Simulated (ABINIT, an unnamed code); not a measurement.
# SiC (Moissanite 3C): elastic constants by linear response

How stiff is SiC (Moissanite 3C), and how do its ions respond?

Main program and level: ABINIT 10.8.3; DFT LDA, scalar-relativistic, plane waves, PseudoDojo norm-conserving pseudopotentials.

**Measured values to reproduce.**

“On melting of silicon carbide under pressure” (2012, arxiv:1210.3244) quotes from earlier work for SiC, 3C polytype (zincblende) (single crystals from silicon oxide and carbon black reaction at 2800 K, annealed in air): lattice constant a (a of cubic 3C-SiC starting crystals) 4.357 Å [Starting-material characterisation; no method, uncertainty or temperature given].

“Infrared properties of SiC particles” (1999, arxiv:astro-ph/9903031) quotes from earlier work for SiC, 3C (beta, cubic zinc blende) (literature average; scatter up to 0.2): ε∞ (high-frequency dielectric constant) 6.49 [average of published experimental values; polytype label garbled in the row, 3C inferred …].

For SiC, zincblende 3C (polycrystalline, some 6H present) (un-implanted polycrystalline wafer, mainly 3C with some 6H), “The effects of helium, strontium, and silver triple ions implanted into SiC” (2023, pmc:10585298) gives, by Raman spectroscopy, 532 nm: Raman mode (TO, upper component of the split transverse peak) about 794.3 cm⁻¹ [polycrystalline mixed 3C/6H wafer; TO peak is split, unlike ideal 3C].

“Optical properties of silicon carbide for astrophysical applications I. New laboratory infrared reflectance spectra and optical constants” (2008, arxiv:0803.1210) reports for SiC, 3C (zinc blende), by FTIR reflectance, classical dispersion analysis (high-purity CVD 3C-SiC wafer, 292 K): infrared mode (TO at Gamma) about 797.5 cm⁻¹ [TO position from reflectance band and dispersion fit; imperfect surface polish].

This is a report of a sequence of runs, with most program output left out.

### 1. Set-up

The structure is cubic, space group F-43m (No. 216). Conventional cell: a = 4.326 Å, b = 4.326 Å, c = 4.326 Å, α = 90.00°, β = 90.00°, γ = 90.00°. Nearest to Si lie 4 C at 1.87 Å. C has 4 Si at 1.87 Å nearest. Farther neighbours are not listed.

### 2. Relaxing the cell and atoms

The harmonic expansion starts where the forces on the atoms vanish, and stress shifts the frequencies, so cell and atoms are relaxed with tight thresholds.

The starting cell comes from a relaxation made beforehand in the unnamed code (LDA, PseudoDojo NC).

Input file relax.abi:

```
# relaxation
ionmov 2
optcell 2
dilatmx 1.08
ntime 40
tolmxf 1.0d-05
tolvrs 1.0d-14
prtwf 0
prtden 0
chksymtnons 0

# basis, mesh and filling
ecut 37.0
ecutsm 0.5
ngkpt 10 10 10
nshiftk 1
shiftk 0.0 0.0 0.0
istwfk *1
occopt 1
nband 4
nstep 100
diemac 9.0
prtebands 0
prtgsr 0
useylm 1

# cell and atoms
acell 3*1.0 Angstrom
rprim 
    0.0 2.162856994 2.162856994
    2.162856994 0.0 2.162856994
    2.162856994 2.162856994 0.0
ntypat 2
znucl 14 6
natom 2
typat 1 2
xred 
    0.0 0.0 0.0
    0.25 0.25 0.25
pp_dirpath "./pseudo"
pseudos "Si.upf, C.upf"
```

The run is started by

```
$ OMP_NUM_THREADS=1 mpirun -n 8 abinit relax.abi > relax.log
```

Little changed from the start: no atom moved by 0.005 Å and no cell edge by 0.1 %.

This step gave:

```
volume per atom : 10.12 Å³
pressure        : -0.002733 GPa
```

### 3. Ground state

First-order wavefunctions inherit every error of the ground state, hence the very tight tolvrs. ecutsm smooths the kinetic energy at the cutoff, which the strain response needs since the basis changes with the cell.

Input file gs.abi:

```
# ground state
tolvrs 1.0d-16
prtden 1
prtwf 1

# basis, mesh and filling
ecut 37.0
ecutsm 0.5
ngkpt 12 12 12
nshiftk 1
shiftk 0.0 0.0 0.0
istwfk *1
occopt 1
nband 4
nstep 100
diemac 9.0
prtebands 0
prtgsr 0
useylm 1

# cell and atoms
acell 3*1.0 Angstrom
rprim 
    0.0 2.162837277 2.162837277
    2.162837277 0.0 2.162837277
    2.162837277 2.162837277 0.0
ntypat 2
znucl 14 6
natom 2
typat 1 2
xred 
    0.0 0.0 0.0
    0.25 0.25 0.25
pp_dirpath "./pseudo"
pseudos "Si.upf, C.upf"
```

The run is started by

```
$ OMP_NUM_THREADS=1 mpirun -n 8 abinit gs.abi > gs.log
```

Read from the output:

| Quantity | Value |
| --- | --- |
| pressure | -0.003089 GPa |

The cell stands at -0.0031 GPa, close enough for phonons.

### 4. Empty bands

Empty bands on the ground state's density check that the gap assumed so far is there in this cell.

Input file gap.abi:

```
# empty bands on the ground state's density
iscf -2
getden_filepath "gso_DEN"
tolwfr 1.0d-12
nbdbuf 2
prtwf 0

# basis, mesh and filling
ecut 37.0
ecutsm 0.5
ngkpt 12 12 12
nshiftk 1
shiftk 0.0 0.0 0.0
istwfk *1
occopt 1
nband 8
nstep 100
diemac 9.0
prtebands 0
prtgsr 0
useylm 1

# cell and atoms
acell 3*1.0 Angstrom
rprim 
    0.0 2.162837277 2.162837277
    2.162837277 0.0 2.162837277
    2.162837277 2.162837277 0.0
ntypat 2
znucl 14 6
natom 2
typat 1 2
xred 
    0.0 0.0 0.0
    0.25 0.25 0.25
pp_dirpath "./pseudo"
pseudos "Si.upf, C.upf"
```

The run is started by

```
$ OMP_NUM_THREADS=1 mpirun -n 8 abinit gap.abi > gap.log
```

Numbers from this step:

```
gap on the k-mesh : 1.311 eV
```

In this cell the gap on the mesh is 1.3 eV, indirect (smallest direct 4.6 eV), so fixed occupations hold.

### 5. Zone-centre response

The derivative of the wavefunctions by k comes first, since the response to a field is built on it; then the field and the displacements that symmetry doesn't supply are solved at q = 0. Strain perturbations add the elastic and piezoelectric tensors.

It reads the wavefunctions written in step 3.

Input file dfpt_gamma.abi:

```
ndtset 2

# common to the responses
getwfk_filepath "gso_WFK"
kptopt 2
nqpt 1
qpt 0.0 0.0 0.0
asr 0
chneut 0

# d/dk
rfelfd1 2
rfdir1 1 1 1
iscf1 -3
tolwfr1 1.0d-20

# displacements, field, strain
rfphon2 1
rfatpol2 1 2
rfdir2 1 1 1
rfelfd2 3
getddk2 1
rfstrs2 3
tolvrs2 1.0d-10
prtwf2 0

# basis, mesh and filling
ecut 37.0
ecutsm 0.5
ngkpt 12 12 12
nshiftk 1
shiftk 0.0 0.0 0.0
istwfk *1
occopt 1
nband 4
nstep 100
diemac 9.0
prtebands 0
prtgsr 0
useylm 1

# cell and atoms
acell 3*1.0 Angstrom
rprim 
    0.0 2.162837277 2.162837277
    2.162837277 0.0 2.162837277
    2.162837277 2.162837277 0.0
ntypat 2
znucl 14 6
natom 2
typat 1 2
xred 
    0.0 0.0 0.0
    0.25 0.25 0.25
pp_dirpath "./pseudo"
pseudos "Si.upf, C.upf"
```

The run is started by

```
$ OMP_NUM_THREADS=1 mpirun -n 8 abinit dfpt_gamma.abi > dfpt_gamma.log
```

Read from the output:

| Item | Value |
| --- | --- |
| miss of the charge sum rule | 0.001602 e |
| largest acoustic frequency at the zone centre before the sum rule | 0.44 cm⁻¹ |
| highest optical zone-centre mode (no LO-TO term) | 798 cm⁻¹ |
| lowest optical zone-centre mode | 798 cm⁻¹ |
| mean high-frequency dielectric constant | 6.880 |
| largest Born charge in size (third of the trace) | 2.723 e |

Born charge (rows field, columns displacement), before the sum rule (e), principal values of the symmetric part by kind of site:

| atom | atoms with these values | low | middle | high | mean |
| --- | --- | --- | --- | --- | --- |
| Si1 | 1 | 2.72 | 2.72 | 2.72 | 2.72 |
| C2 | 1 | -2.72 | -2.72 | -2.72 | -2.72 |

In full for Si1:

```
2.72 0.00 0.00
0.00 2.72 0.00
0.00 0.00 2.72
```

High-frequency dielectric tensor:

```
6.88 0.00 0.00
0.00 6.88 0.00
0.00 0.00 6.88
```

The acoustic modes at Γ come out as far as 0.4 cm⁻¹ from zero, where they should vanish, a small numerical error; the Born charges miss their sum rule by 0.0016 e, which is good.

### 6. Modes with the sum rule

anaddb reads the merged derivatives, imposes the acoustic sum rule and charge neutrality, and adds the LO-TO term along chosen directions. Relaxed-ion constants follow from the clamped ones, the internal strain and the force constants.

Input file anaddb.abi:

```
ddb_filepath "gamma_DDB"
output_file "anaddb.abo"
outdata_prefix "anaddb"
asr 1
chneut 1
enunit 2
eivec 1
nph1l 1
qph1l 0.0 0.0 0.0 1.0
dieflag 3
nph2l 3
qph2l 
    1.0 0.0 0.0 0.0
    0.0 0.0 1.0 0.0
    1.0 1.0 1.0 0.0
elaflag 3
instrflag 1
piezoflag 3
```

Input file mrgddb.in:

```
gamma_DDB
merged
2
dfpt_gammao_DS2_DDB
gso_DDB
```

The run is started by

```
$ mrgddb < mrgddb.in > mrgddb.log
$ OMP_NUM_THREADS=1 anaddb anaddb.abi > anaddb.log
```

Read from the output:

* mean static dielectric constant: 10.24
* highest mode moved by the LO-TO term: 973.8 cm⁻¹

No LO-TO term; unit eigenvectors of the mass-weighted matrix, from anaddb's displacements. The modes at Γ (shares of kinetic energy by element, %):

| mode | frequency (cm⁻¹) | symmetry | Si % | C % |
| --- | --- | --- | --- | --- |
| 1 | 0.0 | acoustic | 70 | 30 |
| 2 | 0.0 | acoustic | 70 | 30 |
| 3 | 0.0 | acoustic | 70 | 30 |
| 4 | 798.0 | T2 | 30 | 70 |
| 5 | 798.0 | T2 | 30 | 70 |
| 6 | 798.0 | T2 | 30 | 70 |

Displacements in mode 4 (798.0 cm⁻¹), the largest set to 1:
```
Si1  0.00  0.00  0.43
C2   0.00  0.00 -1.00
```

Trace of the oscillator strength, degenerate modes summed. Lines of the infrared spectrum (strongest = 100):

| position (cm⁻¹) | lines merged | IR intensity, relative |
| --- | --- | --- |
| 798 | 3 | 100 |

Static dielectric tensor (ions relaxed, fixed cell):

```
10.24  0.00  0.00
 0.00 10.24  0.00
 0.00  0.00 10.24
```

C, clamped ions (GPa):

```
401.2 140.2 140.2   0.0   0.0   0.0
140.2 401.2 140.2   0.0   0.0   0.0
140.2 140.2 401.2   0.0   0.0   0.0
  0.0   0.0   0.0 284.2   0.0   0.0
  0.0   0.0   0.0   0.0 284.2   0.0
  0.0   0.0   0.0   0.0   0.0 284.2
```

C, relaxed ions (GPa):

```
401.2 140.2 140.2   0.0   0.0   0.0
140.2 401.2 140.2   0.0   0.0   0.0
140.2 140.2 401.2   0.0   0.0   0.0
  0.0   0.0   0.0 254.0   0.0   0.0
  0.0   0.0   0.0   0.0 254.0   0.0
  0.0   0.0   0.0   0.0   0.0 254.0
```

Piezoelectric e, clamped ions (C/m²). Tensor:

| field along | xx | yy | zz | yz | xz | xy |
| --- | --- | --- | --- | --- | --- | --- |
| x | 0 | 0 | 0 | -0.9052 | 0 | 0 |
| y | 0 | 0 | 0 | 0 | -0.9052 | 0 |
| z | 0 | 0 | 0 | 0 | 0 | -0.9052 |

Piezoelectric e, relaxed ions (C/m²). Tensor:

| field along | xx | yy | zz | yz | xz | xy |
| --- | --- | --- | --- | --- | --- | --- |
| x | 0 | 0 | 0 | 0.0425 | 0 | 0 |
| y | 0 | 0 | 0 | 0 | 0.0425 | 0 |
| z | 0 | 0 | 0 | 0 | 0 | 0.0425 |

The rule moves no optical mode by more than 0.1 cm⁻¹.

### 7. A second program

A second program on the same cell, potentials, cutoff and meshes tests the implementation of the phonon response, not its convergence. Its field response is summed in its own way.

This step: DFT LDA, scalar-relativistic, plane waves, PseudoDojo norm-conserving pseudopotentials (unnamed code).

Input file input.yaml:

```yaml
crystal:
  lattice:
    - [0.0, 2.1628372774, 2.1628372774]
    - [2.1628372774, 0.0, 2.1628372774]
    - [2.1628372774, 2.1628372774, 0.0]
  atoms:
    - { symbol: Si, position: [0.0, 0.0, 0.0] }
    - { symbol: C, position: [0.25, 0.25, 0.25] }
kpoints:
  mp_grid: { grid: [12, 12, 12] }
hamiltonian:
  xc: lda
  pseudopotentials: { kind: nc, accuracy: standard }
scf:
  occupations: { method: fixed }
output:
  eigenvalues: true
basis:
  ecutwfc: 1006.821
phonons:
  method: dfpt
  dielectric: true
  rigid_motions: translations
```

The run is started by

```
$ dft run input.yaml --threads 8 --pin off --max-ram 16384MiB --backend cpu --events-out ev --progress --plain --runs-dir out
```

Elapsed: 13 s, on 8 threads; peak memory 0.82 GiB.

Read from the output:

* sum-rule residual before enforcement: 1.01e-4 eV/Å²
* miss of the charge sum rule: 2.40e-4 e
* estimated error of the dielectric tensor: 0.01932
* estimated error of the Born charges: 0.008781 e
* highest optical zone-centre mode (no LO-TO term): 798.0 cm⁻¹
* lowest optical zone-centre mode: 798.0 cm⁻¹
* mean high-frequency dielectric constant: 6.870
* largest Born charge in size (third of the trace): 2.722 e
* mean static dielectric constant: 10.23
* highest mode moved by the LO-TO term: 974.0 cm⁻¹

Transverse modes. Lines of the infrared spectrum (strongest = 100):

| position (cm⁻¹) | label | IR intensity ((D/Å)²/amu), degenerate modes summed, relative |
| --- | --- | --- |
| 798 | T2 | 100 |

### 8. Side by side: ABINIT PseudoDojo and the unnamed code, PseudoDojo

Numbers from this step:

```
root-mean-square difference : 0.01 cm⁻¹
largest difference          : 0.01 cm⁻¹
```

Frequencies side by side, by row:

| q (reciprocal lattice) | mode | ABINIT PseudoDojo (cm⁻¹) | unnamed code, PseudoDojo (cm⁻¹) |
| --- | --- | --- | --- |
| 0 0 0 | 1 | 0 | 0 |
| 0 0 0 | 2 | 0 | 0 |
| 0 0 0 | 3 | 0 | 0 |
| 0 0 0 | 4 | 798 | 798 |
| 0 0 0 | 5 | 798 | 798 |
| 0 0 0 | 6 | 798 | 798 |

The two runs side by side. Further quantities:

| quantity | ABINIT PseudoDojo | unnamed code, PseudoDojo |
| --- | --- | --- |
| mean ε∞ | 6.88 | 6.869 |
| largest Born charge in size (e; the first before, the second after the charge sum rule) | 2.723 | 2.722 |
| summed IR intensity ((D/Å)²/amu) | 60.98 | 60.97 |

At the zone centre the largest difference (acoustic modes at Γ apart) is 0.001 % of the highest mode.

### 9. Finite strains in the unnamed code

Finite strains of the cell give the same constants by another road.

Edit input.yaml of step 7 so:

```diff
@@ -16,2 +16,4 @@
 output:
+  forces: true
+  stress: true
   eigenvalues: true
@@ -19,5 +21,3 @@
   ecutwfc: 1006.821
-phonons:
-  method: dfpt
-  dielectric: true
-  rigid_motions: translations
+elastic:
+  mode: relaxed_ion
```

Wall time 32 s (8 threads); peak memory 0.58 GiB.

This step gave:

```
pressure : 0.004652 GPa
```

The Voigt bulk modulus by finite strains is 228.2 GPa.

### 10. The two compared

The two runs side by side. Further quantities:

| quantity | ABINIT | unnamed code |
| --- | --- | --- |
| C11 (GPa) | 401.2 | 403.2 |
| C12 (GPa) | 140.2 | 140.6 |
| C13 (GPa) | 140.2 | 140.6 |
| C22 (GPa) | 401.2 | 403.2 |
| C23 (GPa) | 140.2 | 140.6 |
| C33 (GPa) | 401.2 | 403.2 |
| C44 (GPa) | 254 | 254.5 |
| C55 (GPa) | 254 | 254.5 |
| C66 (GPa) | 254 | 254.5 |

### 11. Outcome

- space group after relaxation: F-43m
- volume per atom: 10.1 Å³
- highest optical zone-centre mode (no LO-TO term): 798 cm⁻¹
- highest mode moved by the LO-TO term: 973.8 cm⁻¹
- mean high-frequency dielectric constant: 6.88
- largest Born charge in size (third of the trace): 2.72 e
- mean static dielectric constant: 10.2
- C11, C33, C44, C12 (relaxed ions): 401.2, 401.2, 254.0, 140.2 GPa
- imaginary optical modes at the zone centre (no q mesh in this session): none
- largest difference from the unnamed code, PseudoDojo: 0.01 cm⁻¹

**Reading.** SiC (Moissanite 3C) has a bulk modulus of 227.2 GPa (Voigt mean, relaxed ions). Its largest piezoelectric constant is 0.043 C/m² in size. At the LDA level the optical modes of SiC (Moissanite 3C) at the zone centre (no LO-TO term) lie at 798 cm⁻¹. Along the directions run, the highest mode that the macroscopic field moves lies at 974 cm⁻¹. Lattice motion raises the mean dielectric constant from 6.880 to 10.24. Letting the ions relax under strain lowers the stiffness by up to 30 GPa. Strain response and finite strains agree within 0.5 % of the largest constant. The Lyddane-Sachs-Teller relation holds: (ωLO/ωTO)² is 1.49 and ε₀/ε∞ is 1.49. ABINIT PseudoDojo and the unnamed code, PseudoDojo agree to 0.01 cm⁻¹ (0.001 % of the highest mode compared) on all solved modes but the acoustic ones at Γ, without the LO-TO term. These are harmonic frequencies at zero temperature: anharmonic shifts and linewidths and thermal expansion are left out. The unnamed code warns that the cutoff lies 10 % under the one recommended for these files; agreement at one cutoff is not convergence.

Computed beside measured:

```
                                       quantity  measured  LDA PseudoDojo norm-conserving, ABINIT  LDA PseudoDojo norm-conserving
                         lattice constant a (Å)     4.357                          4.326 (-0.7 %)                               -
                        ε∞ (mean of the tensor)      6.49                           6.88 (+6.0 %)                   6.87 (+5.8 %)
Raman mode, TO, upper component of the … (cm⁻¹)     794.3                            798 (+0.5 %)                    798 (+0.5 %)
              infrared mode, TO at Gamma (cm⁻¹)     797.5                            798 (+0.1 %)                    798 (+0.1 %)
```

Measured values from arxiv:1210.3244 (2012), arxiv:astro-ph/9903031 (1999), pmc:10585298 (2023) and arxiv:0803.1210 (2008).

How well it matches: The lattice constant a is off by -0.7 %: fair agreement. The ε∞ is off by +6.0 % at LDA PseudoDojo norm-conserving, ABINIT: good agreement. The Raman mode is off by +0.5 % at LDA PseudoDojo norm-conserving, ABINIT: good agreement. The infrared mode is off by +0.1 % at LDA PseudoDojo norm-conserving, ABINIT: good agreement. The grades are ours: good and fair within 0.7 and 1.5 % for the lattice constant a, 7 and 18 % for the ε∞, 3 and 7 % for the Raman mode and 3 and 7 % for the infrared mode. For lattice constants, Raman mode and infrared mode the calculation has a static lattice, without zero-point motion or thermal expansion (measured at up to 292 K).

[Host names and launcher messages were left out of these logs when they were recorded.]

[Logs are printed without paths, hosts, clocks, repeated set-up lines and the standing remarks that a program may print on its own settings, such as how far it seeks lower states.]

[Hosts, paths, dates, database ids (printed as entryN), source tags and the programs' standing remarks are cut or masked in the printed files.]
